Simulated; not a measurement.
# Charge state 0 of Li_Na in Na2WO4 (Fd-3m)

One charge state (0) of a substitutional impurity in Na2WO4 (Fd-3m), run in a cell of 56 host atoms with 1 Na taken out and 1 Li put in.

Method: plane-wave PAW DFT, PBEsol; relaxation and single points of a defect supercell.

### 1. The structure

The cell holds 56 atoms: 15 Na, 1 Li, 8 W and 32 O. Its edges and angles: a = 9.109 Å, b = 9.109 Å, c = 9.109 Å, α = 90.0°, β = 90.0°, γ = 90.0°. It derives from Na2WO4 (space group Fd-3m). Nearest the centre at fractional (0.875, 0.375, 0.625): Li11 at 0.00 Å, O47 at 2.39 Å, O39 at 2.39 Å, O28 at 2.39 Å, O43 at 2.39 Å, O55 at 2.39 Å, O29 at 2.39 Å, Na3 at 3.22 Å.

Known beforehand: the electronic dielectric constant, 2.87, and the static one, 6.09, from a response run on this crystal (DFPT, PBEsol) at that run's own cell.

The cell's shortest repeat is 9.1 Å.

### 2. Relaxing the atoms, PBEsol

Random displacements of about 0.05 Å break the site symmetry at the start, so that the relaxation can reach a distorted minimum if there is one. Forces are taken at one point at (¼, ¼, ¼).

q0.relax/input.yaml reads:

```yaml
crystal:
  lattice:
    - [9.1091061, 0.0, 0.0]
    - [0.0, 9.1091061, 0.0]
    - [0.0, 0.0, 9.1091061]
  atoms:
    - { symbol: Na, position: [0.125, 0.375, 0.375] }
    - { symbol: Na, position: [0.125, 0.875, 0.875] }
    - { symbol: Na, position: [0.625, 0.375, 0.875] }
    - { symbol: Na, position: [0.625, 0.875, 0.375] }
    - { symbol: Na, position: [0.375, 0.125, 0.375] }
    - { symbol: Na, position: [0.375, 0.625, 0.875] }
    - { symbol: Na, position: [0.875, 0.125, 0.875] }
    - { symbol: Na, position: [0.875, 0.625, 0.375] }
    - { symbol: Na, position: [0.375, 0.375, 0.125] }
    - { symbol: Na, position: [0.375, 0.875, 0.625] }
    - { symbol: Na, position: [0.875, 0.375, 0.625] }
    - { symbol: Na, position: [0.875, 0.875, 0.125] }
    - { symbol: Na, position: [0.125, 0.125, 0.125] }
    - { symbol: Na, position: [0.125, 0.625, 0.625] }
    - { symbol: Na, position: [0.625, 0.125, 0.625] }
    - { symbol: Na, position: [0.625, 0.625, 0.125] }
    - { symbol: W, position: [0.25, 0.25, 0.75] }
    - { symbol: W, position: [0.25, 0.75, 0.25] }
    - { symbol: W, position: [0.75, 0.25, 0.25] }
    - { symbol: W, position: [0.75, 0.75, 0.75] }
    - { symbol: W, position: [0.0, 0.0, 0.5] }
    - { symbol: W, position: [0.0, 0.5, 0.0] }
    - { symbol: W, position: [0.5, 0.0, 0.0] }
    - { symbol: W, position: [0.5, 0.5, 0.5] }
    - { symbol: O, position: [0.36328797, 0.13671203, 0.63671203] }
    - { symbol: O, position: [0.36328797, 0.63671203, 0.13671203] }
    - { symbol: O, position: [0.86328797, 0.13671203, 0.13671203] }
    - { symbol: O, position: [0.86328797, 0.63671203, 0.63671203] }
    - { symbol: O, position: [0.13671203, 0.36328797, 0.63671203] }
    - { symbol: O, position: [0.13671203, 0.86328797, 0.13671203] }
    - { symbol: O, position: [0.63671203, 0.36328797, 0.13671203] }
    - { symbol: O, position: [0.63671203, 0.86328797, 0.63671203] }
    - { symbol: O, position: [0.13671203, 0.13671203, 0.86328797] }
    - { symbol: O, position: [0.13671203, 0.63671203, 0.36328797] }
    - { symbol: O, position: [0.63671203, 0.13671203, 0.36328797] }
    - { symbol: O, position: [0.63671203, 0.63671203, 0.86328797] }
    - { symbol: O, position: [0.36328797, 0.36328797, 0.86328797] }
    - { symbol: O, position: [0.36328797, 0.86328797, 0.36328797] }
    - { symbol: O, position: [0.86328797, 0.36328797, 0.36328797] }
    - { symbol: O, position: [0.86328797, 0.86328797, 0.86328797] }
    - { symbol: O, position: [0.38671203, 0.11328797, 0.11328797] }
    - { symbol: O, position: [0.38671203, 0.61328797, 0.61328797] }
    - { symbol: O, position: [0.88671203, 0.11328797, 0.61328797] }
    - { symbol: O, position: [0.88671203, 0.61328797, 0.11328797] }
    - { symbol: O, position: [0.11328797, 0.38671203, 0.11328797] }
    - { symbol: O, position: [0.11328797, 0.88671203, 0.61328797] }
    - { symbol: O, position: [0.61328797, 0.38671203, 0.61328797] }
    - { symbol: O, position: [0.61328797, 0.88671203, 0.11328797] }
    - { symbol: O, position: [0.11328797, 0.11328797, 0.38671203] }
    - { symbol: O, position: [0.11328797, 0.61328797, 0.88671203] }
    - { symbol: O, position: [0.61328797, 0.11328797, 0.88671203] }
    - { symbol: O, position: [0.61328797, 0.61328797, 0.38671203] }
    - { symbol: O, position: [0.38671203, 0.38671203, 0.38671203] }
    - { symbol: O, position: [0.38671203, 0.88671203, 0.88671203] }
    - { symbol: O, position: [0.88671203, 0.38671203, 0.88671203] }
    - { symbol: O, position: [0.88671203, 0.88671203, 0.38671203] }
  supercell: [1, 1, 1]
  defects: [{ substitution: { at: 10, symbol: Li } }]
basis:
  ecutwfc: 420
  xc_grid: 2
hamiltonian:
  xc: pbesol
kpoints:
  mp_grid: { grid: [1, 1, 1], shift: [0.25, 0.25, 0.25] }
scf:
  occupations: { method: fixed }
  max_iter: 100
output:
  forces: true
  charged_corrections: { epsilon: 2.87, static_epsilon: 6.09 }
relax:
  f_tol: 0.02
  max_steps: 80
  random_displacement: { amplitude: 0.05, seed: 4224 }
checkpoint:
  write: "../q0.relax.run"
  compress: false
  write_wavefunctions: true
  write_every: 100000
```

Run with:

```console
$ dft run input.yaml --threads 4 --pin off --max-ram 7536MiB --backend cpu --events-out ev --progress --plain --runs-dir out
```

Numbers of over 12 decimals in the logs are rounded to 6 here.

What it wrote:

```text
[... repeated set-up lines and file paths are left out, and long positions are rounded to six places ...]
Engine: dft, aarch64-unknown-linux-gnu
Pseudopotentials: kind: paw
Pseudopotential: Na, paw, valence charge 9, recommended cutoff 420 eV (normal), Na.paw
Pseudopotential: Li, paw, valence charge 3, recommended cutoff 420 eV (normal), Li.paw
Pseudopotential: W, paw, valence charge 14, recommended cutoff 420 eV (normal), W.paw
Pseudopotential: O, paw, valence charge 6, recommended cutoff 420 eV (normal), O.paw
Functional definition: PBEsol
  exchange = pbesol_x
  correlation = pbesol_c
Crystal: 56 atoms, lattice volume = 755.835 Å³
Basis set: ecut = 420 eV, 14771 PW (Γ), exchange–correlation on 128×128×128 points (8 copies of the dense FFT grid, shifted against one another)
Bands: 277, of which v1, the nominal top of the filled ones, is band 221 counted from 1 (220 counted from 0)
Symmetry: 1 space group operations
k-points: 1
Non-local potential: Na, projectors of the file, l = 0: 3, l = 1: 2, l = 2: 1
Non-local potential: Li, projectors of the file, l = 0: 3, l = 1: 2, l = 2: 1
Non-local potential: W, projectors of the file, l = 0: 3, l = 1: 2, l = 2: 2, l = 3: 1
Non-local potential: O, projectors of the file, l = 0: 2, l = 1: 2, l = 2: 1
PAW form: soft (Blöchl's): semilocal exchange-correlation on the pseudo side does not see the compensation charge
PAW frozen core: Na, regenerated for the run's functional, and the local potential with it (the file was generated under x = pbe(κ = 0.804, μ = 0.219515), c = pbe(β = 0.066725))
PAW frozen core: W, regenerated for the run's functional, and the local potential with it (the file was generated under x = pbe(κ = 0.804, μ = 0.219515), c = pbe(β = 0.066725))
PAW frozen core: O, regenerated for the run's functional, and the local potential with it (the file was generated under x = pbe(κ = 0.804, μ = 0.219515), c = pbe(β = 0.066725))
PAW one-centre angular grid: Na, 110 points (default); XC on 64 Gauss nodes
PAW one-centre angular grid: Li, 110 points (default); XC on 64 Gauss nodes
PAW one-centre angular grid: W, 590 points (default); XC on 64 Gauss nodes
PAW one-centre angular grid: O, 110 points (default); XC on 64 Gauss nodes
Initial density: superposition of atomic densities (neutral atoms: chi_scale 0, normalization atom), corrected by the library's trained network
Initial wavefunctions: pseudopotential atomic-orbital guess
Functional: x = pbesol(κ = 0.804, μ = 0.123457), c = pbesol(β = 0.046)
SCF iter   1: F=—  HF=-122379.585570 eV  |F-HF|=—  |Δ(HF+E_count)|=         —  Δρ=1.48e-2  dr2=1.74e0  ethr=1.77e-3  ⟨swp⟩=5.0  Hψ=796  notcnv=0  defer=53
preconditioner: auto → Resta (q_TF=auto, 2.495 Å⁻¹)  ε∞=3.5  [insulator: Δε(μ)=4.776 eV  Ē_g=16.011 eV  n_scr=202 (ndim 8)  ℏωp=25.1 eV  f_vac=0.049  ε∞_Penn≈3.5]
SCF iter   2: F=—  HF=-122379.296355 eV  |F-HF|=—  |Δ(HF+E_count)|=   2.89e-1  Δρ=6.54e-3  dr2=3.45e-1  ethr=3.94e-4  ⟨swp⟩=2.0  Hψ=428  notcnv=0  defer=50
SCF iter   3: F=—  HF=-122379.227893 eV  |F-HF|=—  |Δ(HF+E_count)|=   6.85e-2  Δρ=1.03e-3  dr2=8.10e-3  ethr=7.80e-5  ⟨swp⟩=2.0  Hψ=337  notcnv=0  defer=54
SCF iter   4: F=—  HF=-122379.235179 eV  |F-HF|=—  |Δ(HF+E_count)|=   7.29e-3  Δρ=5.29e-4  dr2=2.34e-3  ethr=1.83e-6  ⟨swp⟩=2.0  Hψ=498  notcnv=0  defer=54
SCF iter   5: F=—  HF=-122379.234969 eV  |F-HF|=—  |Δ(HF+E_count)|=   2.10e-4  Δρ=1.90e-4  dr2=3.85e-4  ethr=5.30e-7  ⟨swp⟩=2.0  Hψ=364  notcnv=0  defer=54
SCF iter   6: F=—  HF=-122379.235002 eV  |F-HF|=—  |Δ(HF+E_count)|=   3.31e-5  Δρ=7.45e-5  dr2=4.67e-5  ethr=8.72e-8  ⟨swp⟩=2.0  Hψ=335  notcnv=0  defer=54
SCF iter   7: F=—  HF=-122379.235006 eV  |F-HF|=—  |Δ(HF+E_count)|=   3.78e-6  Δρ=4.08e-5  dr2=1.21e-5  ethr=2.26e-9  ⟨swp⟩=4.0  Hψ=849  notcnv=0
SCF iter   8: F=-122379.235007 eV  HF=-122379.235007 eV  |F-HF|=7.20e-8  |Δ(HF+E_count)|=   1.05e-6  Δρ=1.26e-5  dr2=1.33e-6  ethr=2.26e-9  ⟨swp⟩=4.0  Hψ=676  notcnv=0
SCF 1 converged in 8 iterations: F = -122379.235007 eV  dr2 = 1.33e-6
  greatest PAW one-centre occupation: 1.000 electrons in one spin orbital (limit 2), on the W atom at site 23 (counted from 0), in its partial waves of l = 0
relax step   1: F+E_penalty+E_count = -122379.23500696 eV  Δ(F+E_penalty+E_count) = +0.000e0 eV  max|allowed force component| = 3.702e0 eV/Å  Δτ_max = 0.0000 Å  (8 SCF iters, dr2 threshold 1.00e-5 eV, accepted)
[... the SCF cycles and remarks between the steps are left out from here to the last step ...]
relax step   2: F+E_penalty+E_count = -122380.31928159 eV  Δ(F+E_penalty+E_count) = -1.084e0 eV  max|allowed force component| = 4.645e-1 eV/Å  Δτ_max = 0.1039 Å  (7 SCF iters, dr2 threshold 1.00e-4 eV, accepted)
relax step   3: F+E_penalty+E_count = -122380.41243053 eV  Δ(F+E_penalty+E_count) = -9.315e-2 eV  max|allowed force component| = 3.365e-2 eV/Å  Δτ_max = 0.0571 Å  (7 SCF iters, dr2 threshold 1.35e-5 eV, accepted)
relax step   4: F+E_penalty+E_count = -122380.41371139 eV  Δ(F+E_penalty+E_count) = -1.281e-3 eV  max|allowed force component| = 3.414e-2 eV/Å  Δτ_max = 0.0101 Å  (8 SCF iters, accepted)
relax step   5: F+E_penalty+E_count = -122380.41391473 eV  Δ(F+E_penalty+E_count) = -2.033e-4 eV  max|allowed force component| = 9.106e-3 eV/Å  Δτ_max = 0.0036 Å  (7 SCF iters, accepted)
relax step   6: F+E_penalty+E_count = -122380.41396137 eV  Δ(F+E_penalty+E_count) = -4.664e-5 eV  max|allowed force component| = 4.524e-3 eV/Å  Δτ_max = 0.0020 Å  (5 SCF iters, accepted)
relax step   7: F+E_penalty+E_count = -122380.41398214 eV  Δ(F+E_penalty+E_count) = -2.076e-5 eV  max|allowed force component| = 2.352e-3 eV/Å  Δτ_max = 0.0023 Å  (5 SCF iters, accepted)
relax step   8: F+E_penalty+E_count = -122380.41399576 eV  Δ(F+E_penalty+E_count) = -1.362e-5 eV  max|allowed force component| = 2.967e-3 eV/Å  Δτ_max = 0.0036 Å  (5 SCF iters, accepted)
relax step   9: F+E_penalty+E_count = -122380.41403425 eV  Δ(F+E_penalty+E_count) = -3.849e-5 eV  max|allowed force component| = 6.613e-3 eV/Å  Δτ_max = 0.0129 Å  (7 SCF iters, accepted)
relax step  10: F+E_penalty+E_count = -122380.41420869 eV  Δ(F+E_penalty+E_count) = -1.744e-4 eV  max|allowed force component| = 2.672e-2 eV/Å  Δτ_max = 0.0682 Å  (8 SCF iters, accepted)
relax step  11: F+E_penalty+E_count = -122380.41422912 eV  Δ(F+E_penalty+E_count) = -2.042e-5 eV  max|allowed force component| = 4.097e-2 eV/Å  Δτ_max = 0.0739 Å  (7 SCF iters, dr2 threshold 7.14e-7 eV, accepted)
relax step  12: F+E_penalty+E_count = -122380.41462744 eV  Δ(F+E_penalty+E_count) = -3.983e-4 eV  max|allowed force component| = 2.519e-2 eV/Å  Δτ_max = 0.0255 Å  (6 SCF iters, dr2 threshold 1.68e-6 eV, accepted)
SCF iter   1: F=—  HF=-122380.405813 eV  |F-HF|=—  |Δ(HF+E_count)|=         —  Δρ=5.26e-4  dr2=1.29e-3  ethr=2.32e-6  ⟨swp⟩=4.0  Hψ=502  notcnv=0  defer=54
SCF iter   2: F=—  HF=-122380.405590 eV  |F-HF|=—  |Δ(HF+E_count)|=   2.23e-4  Δρ=2.89e-4  dr2=3.62e-4  ethr=2.93e-7  ⟨swp⟩=2.0  Hψ=342  notcnv=0  defer=43
SCF iter   3: F=—  HF=-122380.405542 eV  |F-HF|=—  |Δ(HF+E_count)|=   4.86e-5  Δρ=1.48e-4  dr2=1.34e-4  ethr=8.18e-8  ⟨swp⟩=2.0  Hψ=365  notcnv=0  defer=39
SCF iter   4: F=—  HF=-122380.405519 eV  |F-HF|=—  |Δ(HF+E_count)|=   2.23e-5  Δρ=1.93e-5  dr2=2.01e-6  ethr=3.02e-8  ⟨swp⟩=2.0  Hψ=436  notcnv=0  defer=39
SCF iter   5: F=—  HF=-122380.415013 eV  |F-HF|=—  |Δ(HF+E_count)|=   9.49e-3  Δρ=2.41e-5  dr2=3.98e-6  ethr=4.54e-10  ⟨swp⟩=3.0  Hψ=499  notcnv=0  defer=39
SCF iter   6: F=—  HF=-122380.415013 eV  |F-HF|=—  |Δ(HF+E_count)|=   1.46e-7  Δρ=1.18e-5  dr2=1.02e-6  ethr=4.54e-10  ⟨swp⟩=2.0  Hψ=334  notcnv=0  defer=39
SCF iter   7: F=—  HF=-122380.415014 eV  |F-HF|=—  |Δ(HF+E_count)|=   7.18e-7  Δρ=1.05e-5  dr2=8.28e-7  ethr=2.32e-10  ⟨swp⟩=2.0  Hψ=411  notcnv=0  defer=39
SCF iter   8: F=-122380.415013 eV  HF=-122380.415014 eV  |F-HF|=1.72e-8  |Δ(HF+E_count)|=   1.18e-7  Δρ=1.84e-6  dr2=4.01e-8  ethr=2.26e-11  ⟨swp⟩=3.0  Hψ=898  notcnv=0
SCF 13 converged in 8 iterations: F = -122380.415013 eV  dr2 = 4.01e-8
relax step  13: F+E_penalty+E_count = -122380.41501349 eV  Δ(F+E_penalty+E_count) = -3.861e-4 eV  max|allowed force component| = 6.478e-3 eV/Å  Δτ_max = 0.0128 Å  (8 SCF iters, accepted)
NSCF: frozen V_eff on 1 k-points
the band table was solved once a step of the walk had ended and its energy, with any forces and stress, was formed, with the checks that follow a solve (1102 applications of the Hamiltonian). They found nothing against the state; [...]
SCF converged after 8 iterations
Free energy (F): -122380.415013 eV
Harris-Foulkes:  -122380.415014 eV  (|F-HF|=1.72e-8)
Internal energy: -122380.415013 eV  (E = F + TS)
E sigma→0 (E₀):  -122380.415013 eV
Fermi energy:    4.243355 eV
--- Per-component energies (eV) ---
  E_band       = -5742.751877
  E_kinetic    = 10990.100202
  E_local      = -39479.629631  (includes V_loc(G=0)·N_el)
  E_nonlocal   = 3271.434810
  E_hartree    = 13924.858881
  E_xc         = -5021.097338
  E_vxc        = -5631.901765  (∫ρ·V_xc dr)
  E_paw        = -76176.944937  (= ΣΔE_a)
  E_vpaw       = -2742.555919  (= ΣTr[D̂ρ^β])
  E_aug_tail   = 0.078983  (compensation charges beyond the density's cutoff)
  E_ewald      = -29892.939941
  E_core_change = 3.723957  (= ΣΔE_core)
  E_smearing   = -0.000000  (= −TS)
  E_closure    = -0.000000  (closes the sum)
  Σ components = -122380.415013   (vs F -122380.415013, Δ=0.00e0)
--- Forces (eV/Å), atoms counted from 1 ---
  atom   1  Na    -0.00120175     0.00070664    -0.00044333
  atom   2  Na     0.00145098    -0.00013892     0.00178066
  atom   3  Na     0.00062295    -0.00000043     0.00084810
  [... 3 atoms left out ...]
  atom   7  Na     0.00089392    -0.00131024     0.00016435
  [... 3 atoms left out ...]
  atom  11  Li    -0.00109754    -0.00341645    -0.00305119
  [... 3 atoms left out ...]
  atom  15  Na     0.00011427    -0.00064867    -0.00036118
  [... 12 atoms left out ...]
  atom  28  O      0.00380450    -0.00116866    -0.00030935
  atom  29  O      0.00510170    -0.00053182     0.00173725
  [... 9 atoms left out ...]
  atom  39  O     -0.00077527    -0.00220571    -0.00430647
  [... 3 atoms left out ...]
  atom  43  O     -0.00375968     0.00647873     0.00282781
  [... 3 atoms left out ...]
  atom  47  O     -0.00315443     0.00135210    -0.00091383
  [... 7 atoms left out ...]
  atom  55  O      0.00029510     0.00382880     0.00461707
  [... 1 atom left out ...]
  max |Σ_I F_I| component: 1.24e-4 eV/Å
--- Band table (eV) ---
  k-point 0: bands = ["-68.6106", "-68.6050", "-68.5849", "-68.5847", [... 269 left out ...] "14.3493", "14.3649", "14.4326", "14.6149"]
--- Relaxed structure (13 steps of the walk, 13 accepted, 0 SCFs on fresh bases) ---
  F+E_penalty+E_count = -122380.41501349 eV   max|allowed force component| = 6.478e-3 eV/Å
  atoms:
    - { symbol: Na, position: [0.124240, 0.375361, 0.374570] }
    - { symbol: Na, position: [0.124017, 0.874849, 0.874285] }
    - { symbol: Na, position: [0.627271, 0.376265, 0.870727] }
    [... 3 atoms left out ...]
    - { symbol: Na, position: [0.874378, 0.127625, 0.871970] }
    [... 3 atoms left out ...]
    - { symbol: Li, position: [0.871123, 0.362358, 0.608527] }
    [... 3 atoms left out ...]
    - { symbol: Na, position: [0.623810, 0.125379, 0.624190] }
    [... 12 atoms left out ...]
    - { symbol: O, position: [0.860241, 0.629831, 0.635948] }
    - { symbol: O, position: [0.125625, 0.360564, 0.635360] }
    [... 9 atoms left out ...]
    - { symbol: O, position: [0.861584, 0.361326, 0.373328] }
    [... 3 atoms left out ...]
    - { symbol: O, position: [0.886172, 0.124652, 0.609499] }
    [... 3 atoms left out ...]
    - { symbol: O, position: [0.623665, 0.386660, 0.609170] }
    [... 7 atoms left out ...]
    - { symbol: O, position: [0.887542, 0.387667, 0.879185] }
    [... 1 atom left out ...]
```

Wall time 1.9 min (4 threads of Arm Neoverse V1, shared host); peak memory 1.5 GiB; 7.3 min of CPU time.

The steps of the relaxation:

```tsv
step	energy less that of the first step (eV)	largest force component (eV/Å)
1	0.0000	3.7021
2	-1.0843	0.4645
3	-1.1774	0.0336
4	-1.1787	0.0341
5	-1.1789	0.0091
6	-1.1790	0.0045
7	-1.1790	0.0024
8	-1.1790	0.0030
9	-1.1790	0.0066
10	-1.1792	0.0267
11	-1.1792	0.0410
12	-1.1796	0.0252
13	-1.1800	0.0065
```

The atoms that moved most (Å, from the sites as typed, ahead of the random displacement, the mean shift of all atoms taken out):

```tsv
atom	dx	dy	dz	length
Li11	-0.027	-0.114	-0.137	0.180
O43	0.003	0.104	-0.021	0.107
O39	-0.007	-0.017	0.105	0.106
O47	0.103	0.000	-0.024	0.106
O29	-0.093	-0.024	0.001	0.096
O28	-0.019	-0.062	0.006	0.065
O55	0.016	0.010	-0.055	0.058
O42	0.034	-0.033	0.015	0.049
```

The largest force component ends at 0.0065 eV/Å, within the tolerance of 0.02 eV/Å. The energy fell by 1.18 eV, counted from the randomly displaced start.

Neighbours of Li11 at the end:

```tsv
atom	distance (Å)
O39	2.144
O43	2.170
O47	2.265
O29	2.331
O28	2.451
O55	2.481
Na15	3.123
Na1	3.142
Na8	3.190
```

(Continued in part 2 of 2.)

[Logs are printed without paths, hosts, clocks, repeated set-up lines and the standing remarks that a program may print on its own settings, such as how far it seeks lower states.]

[Hosts, paths, dates, database ids (printed as entryN), source tags and the programs' standing remarks are cut or masked in the printed files.]

[A defect's name tells the site on which it was built; relaxed atoms can leave that site.]

[For some hosts the program warned that the k-mesh of the response run may be too coarse for force constants and the static dielectric constant; such warnings are not shown here.]
